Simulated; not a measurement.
## LiB (Imma): from the cell to its phonons

Task: relax LiB (Imma), then find its harmonic phonons.

Calculated with an electronic-structure code; DFT PBEsol, scalar-relativistic, plane waves, PAW; PAW set soft_1.

## (1) The starting structure

Symmetry: Imma, No. 74, orthorhombic system. Conventional cell: a = 3.079 Å, b = 6.224 Å, c = 5.665 Å, α = 90.00°, β = 90.00°, γ = 90.00°. Li has 6 B at 2.21 to 2.53 Å nearest. Nearest to B lie 2 B at 1.57 Å and 6 Li at 2.21 to 2.53 Å. Farther neighbours are not listed.

## (2) Bringing the structure to rest, k-mesh 12×12×12, smearing width 0.02 eV

The cell and atoms are relaxed, since residual forces and stress would shift the frequencies.

input.yaml reads:

```yaml
crystal:
  lattice:
    - [-1.539675, 3.111973, 2.832421]
    - [1.539675, -3.111973, 2.832421]
    - [1.539675, 3.111973, -2.832421]
  atoms:
    - { symbol: Li, position: [0.5, 0.5, 0.0] }
    - { symbol: Li, position: [0.0, 0.5, 0.5] }
    - { symbol: B, position: [0.527097, 0.777097, 0.75] }
    - { symbol: B, position: [0.472903, 0.222903, 0.25] }
kpoints:
  mp_grid: { grid: [12, 12, 12] }
hamiltonian:
  xc: pbesol
  pseudopotentials: { kind: paw, paw: { folder: soft_1 }, xc_functional: pbe }
scf:
  occupations: { method: gaussian, width: 0.02 }
output:
  forces: true
  stress: true
  eigenvalues: true
  write_density: true
  write_potential: true
  elf: true
  volumetric_format: npy
relax:
  adjacent_minimum: "off"
  f_tol: 0.005
  max_steps: 80
  cell: { stress_tol: 0.05 }
```

On the command line:

```sh
> dft run input.yaml --threads 4 --pin off --max-ram 10240MiB --backend cpu --events-out ev --progress --plain --runs-dir out
```

Numbers of over 12 decimals in the logs are rounded to 6 here.

Log:

```text
Engine: dft, aarch64-unknown-linux-gnu
Pseudopotentials: kind: paw
Pseudopotential: Li, paw, valence charge 3, recommended cutoff 420 eV (normal), soft_1/Li.paw
Pseudopotential: B, paw, valence charge 3, recommended cutoff 420 eV (normal), soft_1/B.paw
Functional definition: PBEsol
  exchange = pbesol_x
  correlation = pbesol_c
Crystal: 4 atoms, lattice volume = 54.285 Å³
Basis set: ecut = 420 eV, 1087 PW (Γ), exchange–correlation on 60×60×60 points (8 copies of the dense FFT grid, shifted against one another)
Bands: 10, of which v1, the nominal top of the filled ones, is band 6 counted from 1 (5 counted from 0)
Symmetry: 8 space group operations
Space group: Imma (ITA 74), of the structure as read, at distance tolerance 3.8e-5 Å
k-points: 280 of 1728
Non-local potential: Li, projectors of the file, l = 0: 3, l = 1: 2, l = 2: 1
Non-local potential: B, projectors of the file, l = 0: 2, l = 1: 2, l = 2: 1
PAW form: soft (Blöchl's): semilocal exchange-correlation on the pseudo side does not see the compensation charge
PAW frozen core: B, regenerated for the run's functional, and the local potential with it (the file was generated under x = pbe(κ = 0.804, μ = 0.219515), c = pbe(β = 0.066725))
PAW one-centre angular grid: Li, 110 points (default); XC on 64 Gauss nodes
PAW one-centre angular grid: B, 110 points (default); XC on 64 Gauss nodes
Initial density: superposition of atomic densities (chi_scale 0.1, normalization cell, long waves kept (reshape's long-wave potential 0.01 eV rms))
Initial wavefunctions: pseudopotential atomic-orbital guess
Functional: x = pbesol(κ = 0.804, μ = 0.123457), c = pbesol(β = 0.046)
SCF iter   1: F=—  HF=-713.432224 eV  |F-HF|=—  |Δ(HF+E_count)|=         —  Δρ=6.72e-2  dr2=5.13e0  ethr=3.10e-3  ⟨swp⟩=5.9  Hψ=17953  notcnv=0
preconditioner: auto → none  [insulator: Δε(μ)=0.707 eV  Ē_g=9.969 eV  σ=0.020 eV  W_gap=1.00  n_scr=6 (ndim 8)  ℏωp=14.3 eV  f_vac=0.000  D(μ)=0.00/eV (n_scr^D=0)  ε∞_Penn≈3.0]
SCF iter   2: F=—  HF=-711.625391 eV  |F-HF|=—  |Δ(HF+E_count)|=    1.81e0  Δρ=2.00e-2  dr2=3.00e-1  ethr=3.10e-3  ⟨swp⟩=3.0  Hψ=8073  notcnv=0
SCF iter   3: F=—  HF=-711.547270 eV  |F-HF|=—  |Δ(HF+E_count)|=   7.81e-2  Δρ=4.76e-3  dr2=7.05e-3  ethr=2.50e-3  ⟨swp⟩=2.3  Hψ=6218  notcnv=0
SCF iter   4: F=—  HF=-711.549315 eV  |F-HF|=—  |Δ(HF+E_count)|=   2.05e-3  Δρ=3.80e-4  dr2=2.55e-4  ethr=5.87e-5  ⟨swp⟩=2.7  Hψ=4921  notcnv=0
SCF iter   5: F=—  HF=-711.549293 eV  |F-HF|=—  |Δ(HF+E_count)|=   2.25e-5  Δρ=1.41e-4  dr2=2.48e-5  ethr=2.12e-6  ⟨swp⟩=2.1  Hψ=3748  notcnv=0
SCF iter   6: F=—  HF=-711.549278 eV  |F-HF|=—  |Δ(HF+E_count)|=   1.47e-5  Δρ=1.19e-5  dr2=1.12e-7  ethr=2.07e-7  ⟨swp⟩=2.0  Hψ=3442  notcnv=0
SCF iter   7: F=-711.549278 eV  HF=-711.549278 eV  |F-HF|=4.76e-9  |Δ(HF+E_count)|=   1.42e-8  Δρ=2.65e-6  dr2=8.30e-9  ethr=8.33e-10  ⟨swp⟩=8.7  Hψ=18680  notcnv=0
SCF 1 converged in 7 iterations: F = -711.549278 eV  dr2 = 8.30e-9
  greatest PAW one-centre occupation: 1.000 electrons in one spin orbital (limit 2), on the Li atom at site 1 (counted from 0), in its partial waves of l = 0
relax step   1: F+E_penalty+E_count = -711.54927824 eV  Δ(F+E_penalty+E_count) = +0.000e0 eV  max|allowed force component| = 5.399e-2 eV/Å  Δτ_max = 0.0000 Å  P = -0.919 GPa  Ω = 54.285 Å³  (7 SCF iters, dr2 threshold 1.00e-7 eV, accepted)
Crystal: 4 atoms, lattice volume = 53.545 Å³
Basis set: ecut = 420 eV, 1071 PW (Γ), exchange–correlation on 60×60×60 points (8 copies of the dense FFT grid, shifted against one another)
Initial density: handed on by an earlier stage of this run
Initial wavefunctions: those handed on with the density
iter 1 solved again at ethr=1.51e-5 eV; its pass at ethr=3.10e-3 eV (dr2=1.81e-3 eV) is discarded
SCF iter   1: F=—  HF=-711.553566 eV  |F-HF|=—  |Δ(HF+E_count)|=         —  Δρ=1.10e-3  dr2=1.71e-3  ethr=1.51e-5  ⟨swp⟩=1.0  Hψ=20108  notcnv=0
preconditioner: auto → none  [insulator: Δε(μ)=0.060 eV  Ē_g=8.828 eV  σ=0.020 eV  W_gap=0.95  n_scr=6 (ndim 8)  ℏωp=14.4 eV  f_vac=0.000  D(μ)=0.02/eV (n_scr^D=0)  ε∞_Penn≈3.6]
SCF iter   2: F=—  HF=-711.553031 eV  |F-HF|=—  |Δ(HF+E_count)|=   5.35e-4  Δρ=2.52e-4  dr2=3.92e-5  ethr=1.43e-5  ⟨swp⟩=2.2  Hψ=4915  notcnv=0
SCF iter   3: F=—  HF=-711.553008 eV  |F-HF|=—  |Δ(HF+E_count)|=   2.32e-5  Δρ=1.05e-4  dr2=4.53e-6  ethr=3.26e-7  ⟨swp⟩=2.2  Hψ=3744  notcnv=0
SCF iter   4: F=-711.553010 eV  HF=-711.553010 eV  |F-HF|=7.01e-8  |Δ(HF+E_count)|=   2.15e-6  Δρ=1.28e-5  dr2=6.71e-8  ethr=3.33e-9  ⟨swp⟩=7.2  Hψ=18352  notcnv=0
SCF 2 converged in 4 iterations: F = -711.553010 eV  dr2 = 6.71e-8
relax step   2: F+E_penalty+E_count = -711.55300978 eV  Δ(F+E_penalty+E_count) = -3.732e-3 eV  max|allowed force component| = 9.597e-3 eV/Å  Δτ_max = 0.0008 Å  P = -0.435 GPa  Ω = 53.545 Å³  energy of the carried Pulay correction = +2.438e-4 eV  (4 SCF iters, dr2 threshold 4.00e-7 eV, accepted)
Crystal: 4 atoms, lattice volume = 52.949 Å³
Basis set: ecut = 420 eV, 1059 PW (Γ), exchange–correlation on 60×60×60 points (8 copies of the dense FFT grid, shifted against one another)
iter 1 solved again at ethr=1.16e-5 eV; its pass at ethr=3.10e-3 eV (dr2=1.39e-3 eV) is discarded
SCF iter   1: F=—  HF=-711.554487 eV  |F-HF|=—  |Δ(HF+E_count)|=         —  Δρ=9.95e-4  dr2=1.34e-3  ethr=1.16e-5  ⟨swp⟩=1.0  Hψ=19962  notcnv=0
preconditioner: auto → none  [insulator: Δε(μ)=0.048 eV  Ē_g=8.869 eV  σ=0.020 eV  W_gap=0.86  n_scr=6 (ndim 8)  ℏωp=14.4 eV  f_vac=0.000  D(μ)=0.05/eV (n_scr^D=0)  ε∞_Penn≈3.6]
SCF iter   2: F=—  HF=-711.554063 eV  |F-HF|=—  |Δ(HF+E_count)|=   4.24e-4  Δρ=2.09e-4  dr2=2.88e-5  ethr=1.12e-5  ⟨swp⟩=2.1  Hψ=4868  notcnv=0
SCF iter   3: F=—  HF=-711.554041 eV  |F-HF|=—  |Δ(HF+E_count)|=   2.18e-5  Δρ=8.77e-5  dr2=2.97e-6  ethr=2.40e-7  ⟨swp⟩=2.1  Hψ=3717  notcnv=0
SCF iter   4: F=-711.554043 eV  HF=-711.554043 eV  |F-HF|=3.46e-8  |Δ(HF+E_count)|=   1.77e-6  Δρ=8.70e-6  dr2=3.28e-8  ethr=3.33e-9  ⟨swp⟩=9.9  Hψ=19540  notcnv=0
SCF 3 converged in 4 iterations: F = -711.554043 eV  dr2 = 3.28e-8
relax step   3: F+E_penalty+E_count = -711.55404297 eV  Δ(F+E_penalty+E_count) = -1.033e-3 eV  max|allowed force component| = 1.395e-2 eV/Å  Δτ_max = 0.0018 Å  P = +0.045 GPa  Ω = 52.949 Å³  energy of the carried Pulay correction = +4.424e-4 eV  (4 SCF iters, dr2 threshold 4.00e-7 eV, accepted)
[...]
relax step   4: F+E_penalty+E_count = -711.55405666 eV  Δ(F+E_penalty+E_count) = -1.370e-5 eV  max|allowed force component| = 7.678e-3 eV/Å  Δτ_max = 0.0004 Å  P = +0.015 GPa  Ω = 52.959 Å³  energy of the carried Pulay correction = +4.389e-4 eV  (4 SCF iters, dr2 threshold 1.88e-8 eV, accepted)
[...]
relax step   5: F+E_penalty+E_count = -711.55406457 eV  Δ(F+E_penalty+E_count) = -7.907e-6 eV  max|allowed force component| = 1.674e-3 eV/Å  Δτ_max = 0.0006 Å  P = -0.000 GPa  Ω = 52.964 Å³  energy of the carried Pulay correction = +4.373e-4 eV  (4 SCF iters, dr2 threshold 3.68e-9 eV, accepted)
Initial wavefunctions: pseudopotential atomic-orbital guess (no wavefunctions were taken with the density)
iter 1 solved again at ethr=9.72e-8 eV; its pass at ethr=3.10e-3 eV (dr2=1.17e-5 eV) is discarded
SCF iter   1: F=—  HF=-711.553715 eV  |F-HF|=—  |Δ(HF+E_count)|=         —  Δρ=2.82e-5  dr2=4.50e-8  ethr=9.72e-8  ⟨swp⟩=3.2  Hψ=26116  notcnv=0
preconditioner: auto → none  [insulator: Δε(μ)=0.172 eV  Ē_g=8.849 eV  σ=0.020 eV  W_gap=0.56  n_scr=6 (ndim 8)  ℏωp=14.4 eV  f_vac=0.000  D(μ)=0.13/eV (n_scr^D=0)  ε∞_Penn≈3.7]
SCF iter   2: F=—  HF=-711.553698 eV  |F-HF|=—  |Δ(HF+E_count)|=   1.68e-5  Δρ=1.42e-5  dr2=1.12e-8  ethr=3.75e-10  ⟨swp⟩=2.0  Hψ=4468  notcnv=0
SCF iter   3: F=—  HF=-711.553698 eV  |F-HF|=—  |Δ(HF+E_count)|=   1.00e-7  Δρ=1.04e-6  dr2=9.60e-10  ethr=9.30e-11  ⟨swp⟩=2.0  Hψ=3894  notcnv=0
SCF iter   4: F=-711.553698 eV  HF=-711.553698 eV  |F-HF|=1.18e-11  |Δ(HF+E_count)|=  6.00e-11  Δρ=1.92e-7  dr2=7.19e-12  ethr=1.00e-12  ⟨swp⟩=4.7  Hψ=13531  notcnv=0
SCF 6 converged in 4 iterations: F = -711.553698 eV  dr2 = 7.19e-12
relax step   6: F+E_penalty+E_count = -711.55369826 eV  Δ(F+E_penalty+E_count) = +3.663e-4 eV  max|allowed force component| = 1.602e-3 eV/Å  Δτ_max = 0.0000 Å  P = -0.012 GPa  Ω = 52.964 Å³  stress off target by 2.46e-2 GPa  SCF on the basis re-selected at this cell (its energy is not comparable with the rows above)  (4 SCF iters)
basis re-selected at this cell: Δ(F+E_penalty+E_count) = +3.663e-4 eV, ΔP = -0.011 GPa vs the last step (what re-selecting the basis moved, of the pressure what is left beyond the Pulay correction that the steps carried, after the strain that the cell walked since its last selection, with what the two solves' SCF thresholds leave and, on support functions, any second-order correction that the steps lacked; it is no m [...]
SCF converged after 4 iterations
Free energy (F): -711.553698 eV
Harris-Foulkes:  -711.553698 eV  (|F-HF|=1.18e-11)
Internal energy: -711.553672 eV  (E = F + TS)
E sigma→0 (E₀):  -711.553685 eV
Entropy (-TS):   -0.000027 eV (-0.007 meV/atom)
Fermi energy:    2.723510 eV
--- Per-component energies (eV) ---
  E_band       = -182.435083
  E_kinetic    = 128.258623
  E_local      = -408.487747  (includes V_loc(G=0)·N_el)
  E_nonlocal   = -21.138842
  E_hartree    = 127.608639
  E_xc         = -81.240558
  E_vxc        = -97.764918  (∫ρ·V_xc dr)
  E_paw        = -195.627043  (= ΣΔE_a)
  E_vpaw       = -38.520004  (= ΣTr[D̂ρ^β])
  E_aug_tail   = 0.000526  (compensation charges beyond the density's cutoff)
  E_ewald      = -260.956692
  E_core_change = 0.029422  (= ΣΔE_core)
  E_smearing   = -0.000027  (= −TS)
  E_closure    = 0.000000  (closes the sum)
  Σ components = -711.553698   (vs F -711.553698, Δ=0.00e0)
--- Forces (eV/Å), atoms counted from 1 ---
  atom   1  Li     0.00000000     0.00000000     0.00000000
  atom   2  Li     0.00000000     0.00000000     0.00000000
  atom   3  B      0.00000000     0.00000000    -0.00160191
  atom   4  B      0.00000000     0.00000000     0.00160191
  max |Σ_I F_I| component: 2.17e-19 eV/Å
--- Stress (GPa, compression-positive) ---
        0.002683       0.000000       0.000000
        0.000000      -0.024602       0.000000
        0.000000       0.000000      -0.012586
  P = ⅓ Tr σ = -0.0115 GPa (-0.115 kbar)
--- Band table (eV; the first three rows and the last of 280) ---
  k-point 0: bands = ["-42.2760", "-42.2597", "-6.9660", "-0.1269", "-0.0707", "0.0483", "3.8854", "7.8958", "9.7277", "10.1503"]
  k-point 1: bands = ["-42.2753", "-42.2595", "-6.8906", "-0.3232", "-0.0520", "0.1780", "3.9984", "7.6718", "9.5299", "10.4353"]
  k-point 2: bands = ["-42.2732", "-42.2592", "-6.6652", "-0.9057", "0.1737", "0.4498", "4.3136", "7.0472", "8.7502", "9.6041"]
  k-point 279: bands = ["-42.2681", "-42.2672", "-6.7550", "-0.6704", "-0.4361", "-0.1065", "2.7215", "9.3469", "10.9571", "11.5415"]
--- Relaxed structure (5 steps of the walk, 5 accepted, 1 SCFs on fresh bases) ---
  F+E_penalty+E_count = -711.55369826 eV   max|allowed force component| = 1.602e-3 eV/Å   (the final SCF, on the basis selected at the relaxed cell)
  cell:  # Å, volume = 52.9644 Å³
    - [-1.535666, 3.059008, 2.818686]
    - [1.535666, -3.059008, 2.818686]
    - [1.535666, 3.059008, -2.818686]
  atoms:
    - { symbol: Li, position: [0.5, 0.5, 3.8153589682116964e-19] }
    - { symbol: Li, position: [1.177791774395525e-19, 0.5, 0.5] }
    - { symbol: B, position: [0.527728, 0.777728, 0.75] }
    - { symbol: B, position: [0.472272, 0.222272, 0.25] }
```

Elapsed: 16 s, on 4 threads of Arm Neoverse V1, shared host; peak memory 0.48 GiB; 61 s of CPU time.

Relaxation path:

```csv
step,energy less that of the first step (eV),largest force component (eV/Å),pressure (GPa),volume (Å³)
1,0.0000,0.0540,-0.92,54.29
2,-0.0037,0.0096,-0.44,53.54
3,-0.0048,0.0140,0.04,52.95
4,-0.0048,0.0077,0.02,52.96
5,-0.0048,0.0017,0.00,52.96
6*,-0.0044,0.0016,-0.01,52.96
```

Relaxation steps marked * repeat the geometry before them on a plane-wave basis chosen anew for their cell, so energy and pressure can jump there.

The run keeps the 8 symmetry operations that it works with, so distortions that break them were not tested.

```csv
"conventional cell, symmetrised",before,after,change
a (Å),3.079,3.071,-0.3 %
b (Å),6.224,6.118,-1.7 %
c (Å),5.665,5.637,-0.5 %
volume (Å³/atom),13.57,13.24,-2.4 %
```

The relaxed structure:

```cif
data_structure
_symmetry_space_group_name_H-M 'P 1'
_symmetry_Int_Tables_number 1
_cell_length_a 4.4340
_cell_length_b 4.4340
_cell_length_c 4.4340
_cell_angle_alpha 139.473
_cell_angle_beta 92.757
_cell_angle_gamma 101.057
_cell_volume 52.96
loop_
_atom_site_label
_atom_site_type_symbol
_atom_site_fract_x
_atom_site_fract_y
_atom_site_fract_z
_atom_site_occupancy
Li1 Li 0.50000 0.50000 0.00000 1
Li2 Li 0.00000 0.50000 0.50000 1
B3 B 0.52773 0.77773 0.75000 1
B4 B 0.47227 0.22227 0.25000 1
```

This step gave:

| Property | Result |
| --- | --- |
| pressure | -0.01150 GPa |
| volume per atom | 13.24 Å³ |
| gap on the k-mesh | 0 eV |

Electrostatic potential energy in the bc plane of the conventional cell at fractional x = 0.000, with atoms of Li and B within 0.2 Å of it. With pseudopotentials it is smooth inside the atoms' cores, unlike the true potential.

Ten even steps from '0' (-38 eV) to '9' (6 eV), each cell a mean:
```
99999999999999999
99999999999744799
99999999998400489
99999999998300389
99999999998633689
68999997678888887
15899984137999973
03899983016999961
46899986347999974
88876788889999998
99720279999999999
99600069999999999
99731379999999999
99987899999999999
99999999999999999
```
Columns run along b (6.1 Å; values clipped at the 3rd and 97th percentile), rows up along c (5.6 Å), edges of the conventional cell, whose origin can differ from the input's. Atoms in or near the plane, at fractional coordinates: Li at (0.00, 0.50), Li at (0.50, 0.50), B at (0.75, 0.78), B at (0.25, 0.22).

Valence density in the bc plane of the conventional cell at fractional x = 0.000, with atoms of Li and B within 0.2 Å of it. It is the smooth field of the valence electrons, not physical close to the nuclei.

Ten steps, logarithmic in the rise over the least value, from '_' (0.0 e/Å³) to '@' (7.5 e/Å³), each cell a mean:
```
..____......____......::::::::....
..______________....::--====--::..
..______________..::--========--::
..______________..::--========--::
..______________..::--========--::
--..__________..--::::--------::--
%%++__________++%%##--::::::::--##
@@**..........**@@%%--........--@@
**--::::::::::==**++..________..++
..::----==----::..________________
..::--======--::..________________
..::==========::..________________
..::--======--::..________________
....::------::....________________
......::::::......................
```
Columns run along b (6.1 Å), rows up along c (5.6 Å), edges of the conventional cell, whose origin can differ from the input's. Atoms in or near the plane, at fractional coordinates: Li at (0.00, 0.50), Li at (0.50, 0.50), B at (0.75, 0.78), B at (0.25, 0.22).

ELF in the bc plane of the conventional cell at fractional x = 0.000, with atoms of Li and B within 0.2 Å of it. It is the smooth field of the valence electrons, not physical close to the nuclei.

Values, 8 rows by 16 columns, each cell a mean:
```
0.28 0.23 0.29 0.36 0.37 0.33 0.25 0.24 0.38 0.56 0.63 0.58 0.55 0.62 0.61 0.47
0.39 0.18 0.09 0.07 0.07 0.08 0.13 0.28 0.51 0.62 0.50 0.15 0.07 0.34 0.60 0.58
0.13 0.05 0.03 0.04 0.04 0.03 0.03 0.08 0.21 0.40 0.52 0.41 0.37 0.48 0.47 0.29
0.69 0.26 0.05 0.19 0.24 0.10 0.09 0.57 0.65 0.23 0.20 0.44 0.48 0.32 0.15 0.49
0.45 0.20 0.29 0.49 0.52 0.41 0.18 0.32 0.48 0.19 0.03 0.13 0.17 0.07 0.06 0.38
0.31 0.49 0.51 0.31 0.25 0.44 0.55 0.40 0.20 0.08 0.04 0.03 0.03 0.03 0.06 0.14
0.51 0.62 0.53 0.23 0.15 0.39 0.62 0.58 0.38 0.19 0.11 0.11 0.11 0.11 0.14 0.28
0.33 0.50 0.61 0.62 0.61 0.62 0.57 0.41 0.26 0.28 0.38 0.46 0.47 0.42 0.31 0.25
```
Columns run along b (6.1 Å), rows up along c (5.6 Å), edges of the conventional cell, whose origin can differ from the input's. Atoms in or near the plane, at fractional coordinates: Li at (0.00, 0.50), Li at (0.50, 0.50), B at (0.75, 0.78), B at (0.25, 0.22).

In this step the volume went from 13.57 to 13.24 Å³/atom.

## (3) Relaxation, k-mesh 16×16×16, smearing width 0.1 eV

The relaxation is repeated from its end, on the mesh and smearing that suit the cell and gap now reached.

input.yaml, the sections that differ from step 2:

```yaml
crystal:
  lattice:
    - [-1.5356663795, 3.0590084719, 2.81868565]
    - [1.5356663795, -3.0590084719, 2.81868565]
    - [1.5356663795, 3.0590084719, -2.81868565]
  atoms:
    - { symbol: Li, position: [0.5, 0.5, 0.0] }
    - { symbol: Li, position: [0.0, 0.5, 0.5] }
    - { symbol: B, position: [0.5277283666, 0.7777283666, 0.75] }
    - { symbol: B, position: [0.4722716334, 0.2222716334, 0.25] }
kpoints:
  mp_grid: { grid: [16, 16, 16] }
scf:
  occupations: { method: gaussian, width: 0.1 }
# hamiltonian, output, relax: as in step 2
```

Log:

```text
[...]
Crystal: 4 atoms, lattice volume = 52.964 Å³
Basis set: ecut = 420 eV, 1059 PW (Γ), exchange–correlation on 60×60×60 points (8 copies of the dense FFT grid, shifted against one another)
Bands: 10, of which v1, the nominal top of the filled ones, is band 6 counted from 1 (5 counted from 0)
Symmetry: 8 space group operations
[...]
k-points: 621 of 4096
[...]
--- Relaxed structure (3 steps of the walk, 3 accepted, 1 SCFs on fresh bases) ---
[...]
cell:  # Å, volume = 52.7499 Å³
    - [-1.535203, 3.051114, 2.815380]
    - [1.535203, -3.051114, 2.815380]
    - [1.535203, 3.051114, -2.815380]
  atoms:
    - { symbol: Li, position: [0.500000, 0.500000, 0] }
    - { symbol: Li, position: [0, 0.5, 0.5] }
    - { symbol: B, position: [0.528314, 0.778314, 0.75] }
    - { symbol: B, position: [0.471686, 0.221686, 0.250000] }
[key lines of the parts left out:]
SCF converged after 3 iterations
Free energy (F): -711.552419 eV
Fermi energy:    2.861463 eV
P = ⅓ Tr σ = 0.0115 GPa (0.115 kbar)
```

Wall time 23 s (4 threads); peak memory 0.66 GiB; 90 s of CPU time.

Relaxation path:

```csv
step,energy less that of the first step (eV),largest force component (eV/Å),pressure (GPa),volume (Å³)
1,0.0000,0.0254,-0.05,52.96
2,-0.0001,0.0188,-0.03,52.87
3,-0.0002,0.0010,0.01,52.75
4*,-0.0002,0.0010,0.01,52.75
```

Relaxation steps marked * repeat the geometry before them on a plane-wave basis chosen anew for their cell, so energy and pressure can jump there.

Forces are held to the 8 operations that the run works with; a distortion that breaks them can't arise in this run.

```csv
"conventional cell, symmetrised",before,after,change
a (Å),3.071,3.070,-0.0 %
b (Å),6.118,6.102,-0.3 %
c (Å),5.637,5.631,-0.1 %
volume (Å³/atom),13.24,13.19,-0.4 %
```

Numbers from this step:

```
pressure        : 0.01153 GPa
volume per atom : 13.19 Å³
```

In this step the volume went from 13.24 to 13.19 Å³/atom.

(Continued in part 2 of 2.)

[Logs are printed without paths, hosts, clocks, repeated set-up lines and the standing remarks that a program may print on its own settings, such as how far it seeks lower states.]

[Hosts, paths, dates, database ids (printed as entryN), source tags and the programs' standing remarks are cut or masked in the printed files.]
